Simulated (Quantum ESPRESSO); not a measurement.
# Band extrema and thermoelectric coefficients of BeSe, part 2 of 5

Wanted: the gap, valleys, effective masses and constant-relaxation-time transport of BeSe.

Quantum ESPRESSO 7.5; DFT LDA, scalar-relativistic, plane waves, GBRV ultrasoft pseudopotentials.

So far, gap on the ground-state mesh (eV): step 2 (a first look on a coarse mesh) 2.37.

The database entry behind the starting cell differs from later determinations by our own check (about 1.3 % short), so it need not match the best structure at ambient conditions.

### Step 3. Relaxation

Gaps and masses hang on the geometry, which is therefore relaxed at this level first.

Input file relax.in:

```
&control
   calculation = 'vc-relax'
   prefix = 'x'
   outdir = './tmp'
   pseudo_dir = './pseudo'
   tprnfor = .true.
   tstress = .true.
   forc_conv_thr = 2.0d-05
   etot_conv_thr = 1.0d-07
   nstep = 40
/
&system
   ibrav = 0
   nat = 2
   ntyp = 2
   ecutwfc = 45.0
   ecutrho = 270.0
   occupations = 'fixed'
   nbnd = 7
/
&electrons
   conv_thr = 1.0d-11
   mixing_beta = 0.7
   electron_maxstep = 100
/
&ions
/
&cell
   press_conv_thr = 0.1
/
ATOMIC_SPECIES
 Be      9.0122  Be.upf
 Se     78.9710  Se.upf
CELL_PARAMETERS angstrom
     0.000000000    2.535000000    2.535000000
     2.535000000    0.000000000    2.535000000
     2.535000000    2.535000000    0.000000000
ATOMIC_POSITIONS crystal
 Be     0.000000000   0.000000000   0.000000000
 Se     0.250000000   0.250000000   0.250000000
K_POINTS automatic
 8 8 8 0 0 0
```

Command:

```sh
$ OMP_NUM_THREADS=1 mpirun -n 4 pw.x -nk 4 -in relax.in > relax.out
```

Output:

```text
[banner, memory and clock lines left out]
Program PWSCF v.7.5

     Message from routine setup:
     using ibrav=0 with symmetry is DISCOURAGED, use correct ibrav instead

     G-vector sticks info

     bravais-lattice index     =            0
     lattice parameter (alat)  =       6.7747  a.u.
     unit-cell volume          =     219.8672 (a.u.)^3
     number of atoms/cell      =            2
     number of atomic types    =            2
     number of electrons       =        10.00
     number of Kohn-Sham states=            7
     kinetic-energy cutoff     =      45.0000  Ry
     charge density cutoff     =     270.0000  Ry
     scf convergence threshold =      1.0E-11
     mixing beta               =       0.7000
     number of iterations used =            8  plain     mixing
     energy convergence thresh.=      1.0E-07
     force convergence thresh. =      2.0E-05
     press convergence thresh. =      1.0E-01
     Exchange-correlation= SLA  PZ   NOGX NOGC
                           (   1   1   0   0   0   0   0)
     nstep                     =           40

     celldm(1)=   6.774727  celldm(2)=   0.000000  celldm(3)=   0.000000
     celldm(4)=   0.000000  celldm(5)=   0.000000  celldm(6)=   0.000000

     crystal axes: (cart. coord. in units of alat)
               a(1) = (   0.000000   0.707107   0.707107 )
               a(2) = (   0.707107   0.000000   0.707107 )
               a(3) = (   0.707107   0.707107   0.000000 )

     reciprocal axes: (cart. coord. in units 2 pi/alat)
               b(1) = ( -0.707107  0.707107  0.707107 )
               b(2) = (  0.707107 -0.707107  0.707107 )
               b(3) = (  0.707107  0.707107 -0.707107 )

     PseudoPot. # 1 for Be read from file:
     ./pseudo/Be.upf
     Pseudo is Ultrasoft, Zval =  4.0
     Using radial grid of  769 points,  6 beta functions with:
                l(1) =   0
                l(2) =   0
                l(3) =   0
                l(4) =   1
                l(5) =   1
                l(6) =   2
     Q(r) pseudized with 10 coefficients,  rinner =    1.000   1.000   1.000
                                                       1.000   1.000

     PseudoPot. # 2 for Se read from file:
     ./pseudo/Se.upf
     Pseudo is Ultrasoft + core correction, Zval =  6.0
     Using radial grid of  877 points,  6 beta functions with:
                l(1) =   0
                l(2) =   0
                l(3) =   1
                l(4) =   1
                l(5) =   2
                l(6) =   2
     Q(r) pseudized with  8 coefficients,  rinner =    1.300   1.300   1.300
                                                       1.300   1.300

     atomic species   valence    mass     pseudopotential
     Be                4.00     9.01220     Be( 1.00)
     Se                6.00    78.97100     Se( 1.00)

     24 Sym. Ops. (no inversion) found

   Cartesian axes

     site n.     atom                  positions (alat units)
         1        Be     tau(   1) = (   0.0000000   0.0000000   0.0000000  )
         2        Se     tau(   2) = (   0.3535534   0.3535534   0.3535534  )

     number of k points=    29
                       cart. coord. in units 2pi/alat
        k(    1) = (   0.0000000   0.0000000   0.0000000), wk =   0.0039062
        k(    2) = (   0.0883883   0.0883883  -0.0883883), wk =   0.0312500
        k(    3) = (   0.1767767   0.1767767  -0.1767767), wk =   0.0312500
        k(    4) = (   0.2651650   0.2651650  -0.2651650), wk =   0.0312500
        k(    5) = (  -0.3535534  -0.3535534   0.3535534), wk =   0.0156250
        k(    6) = (   0.1767767   0.0000000   0.0000000), wk =   0.0234375
        k(    7) = (   0.2651650   0.0883883  -0.0883883), wk =   0.0937500
        k(    8) = (   0.3535534   0.1767767  -0.1767767), wk =   0.0937500
        k(    9) = (  -0.2651650  -0.4419417   0.4419417), wk =   0.0937500
        k(   10) = (  -0.1767767  -0.3535534   0.3535534), wk =   0.0937500
        k(   11) = (  -0.0883883  -0.2651650   0.2651650), wk =   0.0937500
        k(   12) = (   0.0000000  -0.1767767   0.1767767), wk =   0.0468750
        k(   13) = (   0.3535534   0.0000000   0.0000000), wk =   0.0234375
        k(   14) = (   0.4419417   0.0883883  -0.0883883), wk =   0.0937500
        k(   15) = (  -0.1767767  -0.5303301   0.5303301), wk =   0.0937500
        k(   16) = (  -0.0883883  -0.4419417   0.4419417), wk =   0.0937500
[...]
Dense  grid:    16457 G-vectors     FFT dimensions: (  36,  36,  36)

     Smooth grid:     8873 G-vectors     FFT dimensions: (  30,  30,  30)

     Initial potential from superposition of free atoms

     starting charge       9.9998, renormalised to      10.0000
     Starting wfcs are    9 randomized atomic wfcs

     per-process dynamical memory:    20.9 Mb

     Self-consistent Calculation

     iteration #  1     ecut=    45.00 Ry     beta= 0.70
     Davidson diagonalization with overlap
     ethr =  1.00E-02,  avg # of iterations =  2.9

     Threshold (ethr) on eigenvalues was too large:
     Diagonalizing with lowered threshold

     Davidson diagonalization with overlap
     ethr =  3.49E-04,  avg # of iterations =  2.0

     total energy              =     -71.30017175 Ry
     estimated scf accuracy    <       0.03679420 Ry

     iteration #  2     ecut=    45.00 Ry     beta= 0.70
     Davidson diagonalization with overlap
     ethr =  3.68E-04,  avg # of iterations =  1.1

     total energy              =     -71.30252598 Ry
     estimated scf accuracy    <       0.00093019 Ry

     iteration #  3     ecut=    45.00 Ry     beta= 0.70
     Davidson diagonalization with overlap
     ethr =  9.30E-06,  avg # of iterations =  5.8

     total energy              =     -71.30271397 Ry
     estimated scf accuracy    <       0.00003763 Ry

     iteration #  4     ecut=    45.00 Ry     beta= 0.70
     Davidson diagonalization with overlap
     ethr =  3.76E-07,  avg # of iterations =  5.1

     total energy              =     -71.30273962 Ry
     estimated scf accuracy    <       0.00000306 Ry

     iteration #  5     ecut=    45.00 Ry     beta= 0.70
     Davidson diagonalization with overlap
     ethr =  3.06E-08,  avg # of iterations =  4.2

     total energy              =     -71.30274184 Ry
     estimated scf accuracy    <       0.00000004 Ry

     iteration #  6     ecut=    45.00 Ry     beta= 0.70
     Davidson diagonalization with overlap
     ethr =  3.91E-10,  avg # of iterations =  8.7

     total energy              =     -71.30274203 Ry
     estimated scf accuracy    <          3.4E-09 Ry

     iteration #  7     ecut=    45.00 Ry     beta= 0.70
[...]
b(3) = (  0.705079  0.705079 -0.705079 )

     PseudoPot. # 1 for Be read from file:
     ./pseudo/Be.upf
     Pseudo is Ultrasoft, Zval =  4.0
     Using radial grid of  769 points,  6 beta functions with:
                l(1) =   0
                l(2) =   0
                l(3) =   0
                l(4) =   1
                l(5) =   1
                l(6) =   2
     Q(r) pseudized with 10 coefficients,  rinner =    1.000   1.000   1.000
                                                       1.000   1.000

     PseudoPot. # 2 for Se read from file:
     ./pseudo/Se.upf
     Pseudo is Ultrasoft + core correction, Zval =  6.0
     Using radial grid of  877 points,  6 beta functions with:
                l(1) =   0
                l(2) =   0
                l(3) =   1
                l(4) =   1
                l(5) =   2
                l(6) =   2
     Q(r) pseudized with  8 coefficients,  rinner =    1.300   1.300   1.300
                                                       1.300   1.300

     atomic species   valence    mass     pseudopotential
     Be                4.00     9.01220     Be( 1.00)
     Se                6.00    78.97100     Se( 1.00)

     24 Sym. Ops. (no inversion) found

   Cartesian axes

     site n.     atom                  positions (alat units)
         1        Be     tau(   1) = (  -0.0000000  -0.0000000  -0.0000000  )
         2        Se     tau(   2) = (   0.3545702   0.3545702   0.3545702  )

     number of k points=    29
                       cart. coord. in units 2pi/alat
[...]
k(   22) = (   0.3525395   0.1762698   0.0000000), wk =   0.0937500
        k(   23) = (  -0.2644047  -0.4406744   0.6169442), wk =   0.1875000
        k(   24) = (  -0.1762698  -0.3525395   0.5288093), wk =   0.0937500
        k(   25) = (  -0.1762698  -0.5288093   0.7050791), wk =   0.0937500
        k(   26) = (  -0.0881349  -0.4406744   0.6169442), wk =   0.1875000
        k(   27) = (   0.0000000  -0.3525395   0.5288093), wk =   0.0937500
        k(   28) = (  -0.7050791   0.1762698  -0.0000000), wk =   0.0468750
        k(   29) = (  -0.7050791   0.3525395  -0.0000000), wk =   0.0234375

     Dense  grid:    16529 G-vectors     FFT dimensions: (  36,  36,  36)

     Smooth grid:     9185 G-vectors     FFT dimensions: (  30,  30,  30)

     Initial potential from superposition of free atoms

     starting charge       9.9998, renormalised to      10.0000
     Starting wfcs are    9 randomized atomic wfcs

     per-process dynamical memory:    34.2 Mb

     Self-consistent Calculation

[...]
total energy              =     -71.30278431 Ry
[...]
iteration #  4     ecut=    45.00 Ry     beta= 0.70
     Davidson diagonalization with overlap
     ethr =  5.26E-07,  avg # of iterations =  2.5

     total energy              =     -71.30279376 Ry
     estimated scf accuracy    <       0.00000363 Ry

     iteration #  5     ecut=    45.00 Ry     beta= 0.70
     Davidson diagonalization with overlap
     ethr =  3.63E-08,  avg # of iterations =  2.9

     total energy              =     -71.30279493 Ry
     estimated scf accuracy    <       0.00000013 Ry

     iteration #  6     ecut=    45.00 Ry     beta= 0.70
     Davidson diagonalization with overlap
     ethr =  1.28E-09,  avg # of iterations =  6.4

     total energy              =     -71.30279523 Ry
     estimated scf accuracy    <       0.00000003 Ry

     iteration #  7     ecut=    45.00 Ry     beta= 0.70
     Davidson diagonalization with overlap
     ethr =  2.76E-10,  avg # of iterations =  2.5

     total energy              =     -71.30279524 Ry
     estimated scf accuracy    <          1.2E-09 Ry

     iteration #  8     ecut=    45.00 Ry     beta= 0.70
     Davidson diagonalization with overlap
     ethr =  1.24E-11,  avg # of iterations =  4.6

     total energy              =     -71.30279524 Ry
     estimated scf accuracy    <          5.0E-12 Ry

     iteration #  9     ecut=    45.00 Ry     beta= 0.70
     Davidson diagonalization with overlap
     ethr =  1.00E-13,  avg # of iterations =  9.5

     total energy              =     -71.30279524 Ry
     estimated scf accuracy    <          2.0E-12 Ry

     iteration # 10     ecut=    45.00 Ry     beta= 0.70
     Davidson diagonalization with overlap
     ethr =  1.00E-13,  avg # of iterations =  1.1

     total energy              =     -71.30279524 Ry
     estimated scf accuracy    <          1.7E-13 Ry

     iteration # 11     ecut=    45.00 Ry     beta= 0.70
     Davidson diagonalization with overlap
     ethr =  1.00E-13,  avg # of iterations =  1.0

     End of self-consistent calculation

          k = 0.0000 0.0000 0.0000 (  1139 PWs)   bands (ev):

[...]
k = 0.1763 0.1763-0.1763 (  1131 PWs)   bands (ev):

[...]
k = 0.2644 0.2644-0.2644 (  1143 PWs)   bands (ev):

[...]
k = 0.1763 0.0000-0.0000 (  1151 PWs)   bands (ev):

[...]
k = 0.2644 0.0881-0.0881 (  1130 PWs)   bands (ev):

[...]
k = 0.3525 0.1763-0.1763 (  1119 PWs)   bands (ev):

[...]
k = 0.3525 0.0000-0.0000 (  1118 PWs)   bands (ev):

[...]
k = 0.4407 0.0881-0.0881 (  1128 PWs)   bands (ev):

[...]
k =-0.0000-0.3525 0.3525 (  1125 PWs)   bands (ev):

[...]
k = 0.5288 0.0000-0.0000 (  1126 PWs)   bands (ev):

[...]
k =-0.0881-0.6169 0.6169 (  1131 PWs)   bands (ev):

[...]
k =-0.0000-0.5288 0.5288 (  1136 PWs)   bands (ev):

[...]
k =-0.7051-0.0000 0.0000 (  1138 PWs)   bands (ev):

[...]
k = 0.3525 0.1763 0.0000 (  1117 PWs)   bands (ev):

   -92.2813  -7.5177   1.7989   3.2891   4.3625  10.3029  12.0240

          k =-0.2644-0.4407 0.6169 (  1133 PWs)   bands (ev):

   -92.2814  -7.0419   0.6830   2.7226   3.8690  10.8021  11.6400

          k =-0.1763-0.3525 0.5288 (  1128 PWs)   bands (ev):

   -92.2813  -6.8086   0.1646   2.6149   3.6180  10.9697  11.3309

          k =-0.1763-0.5288 0.7051 (  1129 PWs)   bands (ev):

   -92.2813  -6.8670   0.9025   2.5382   3.0284   9.5856  11.1394

          k =-0.0881-0.4407 0.6169 (  1133 PWs)   bands (ev):

   -92.2813  -6.6219   0.7260   1.7634   2.8381  10.2415  12.5243

          k = 0.0000-0.3525 0.5288 (  1126 PWs)   bands (ev):

   -92.2813  -6.7055   0.7958   1.6071   3.2358  10.8504  12.3644

          k =-0.7051 0.1763-0.0000 (  1134 PWs)   bands (ev):

   -92.2813  -6.5486   0.5893   2.2926   2.4127   9.2428  10.7903

          k =-0.7051 0.3525-0.0000 (  1124 PWs)   bands (ev):

   -92.2813  -6.5283   1.0859   1.5652   2.0962  11.6571  12.7106

     highest occupied, lowest unoccupied level (ev):     5.5964    7.9881

!    total energy              =     -71.30279524 Ry
     estimated scf accuracy    <          9.8E-15 Ry

     The total energy is the sum of the following terms:
     one-electron contribution =     -15.95432051 Ry
     hartree contribution      =       7.66133778 Ry
     xc contribution           =     -34.19087338 Ry
     ewald contribution        =     -28.81893912 Ry

     convergence has been achieved in  11 iterations

     Forces acting on atoms (cartesian axes, Ry/au):

     atom    1 type  1   force =    -0.00000000    0.00000000    0.00000000
     atom    2 type  2   force =     0.00000000   -0.00000000    0.00000000

     Total force =     0.000000     Total SCF correction =     0.000000

     Computing stress (Cartesian axis) and pressure

          total   stress  (Ry/bohr**3)                   (kbar)     P=        0.04
   0.00000025  -0.00000000   0.00000000            0.04       -0.00        0.00
   0.00000000   0.00000025  -0.00000000            0.00        0.04       -0.00
   0.00000000  -0.00000000   0.00000025            0.00       -0.00        0.04

     XML data file, charge density, pseudopotentials, collected wavefunctions
```

The job ended after 8.2 s (4 MPI ranks of Arm Neoverse V2, shared host; peak memory 0.08 GiB).

The steps of the relaxation:

| step | energy less that of the first step (eV) | largest force (eV/Å) | volume (Å³) |
| --- | --- | --- | --- |
| 1 | 0.0000 | 0.0000 | 32.58 |
| 2 | -0.0004 | 0.0000 | 32.70 |
| 3 | -0.0006 | 0.0000 | 32.84 |
| 4 | -0.0007 | 0.0000 | 32.86 |
| 5 | -0.0007 | 0.0000 | 32.86 |
| 6 | -0.0007 | 0.0000 | 32.86 |

| conventional cell, symmetrised | before | after | change |
| --- | --- | --- | --- |
| a (Å) | 5.070 | 5.085 | +0.3 % |
| b (Å) | 5.070 | 5.085 | +0.3 % |
| c (Å) | 5.070 | 5.085 | +0.3 % |
| volume (Å³/atom) | 16.29 | 16.43 | +0.9 % |

Final coordinates:

```xyz
2
Lattice="0.0000 2.5423 2.5423 2.5423 0.0000 2.5423 2.5423 2.5423 0.0000" Properties=species:S:1:pos:R:3 pbc="T T T"
Be    0.0000    0.0000    0.0000
Se    1.2711    1.2711    1.2711
```

Numbers from this step:

```yaml
free_energy: -970.1240 eV
energy_per_atom: -485.0620 eV
volume_per_atom: 16.43 Å³
pressure: 0.004 GPa
gap_on_the_ground_state_mesh: 2.392 eV
```

The cell grew by 0.9 % in volume.

[end of part 2 of 5]

[Launcher and loader lines and one remark on files are left out of these logs.]

[Logs are printed without paths, hosts, clocks, repeated set-up lines and the standing remarks that a program may print on its own settings, such as how far it seeks lower states.]

[Hosts, paths, dates, database ids (printed as entryN), source tags and the programs' standing remarks are cut or masked in the printed files.]
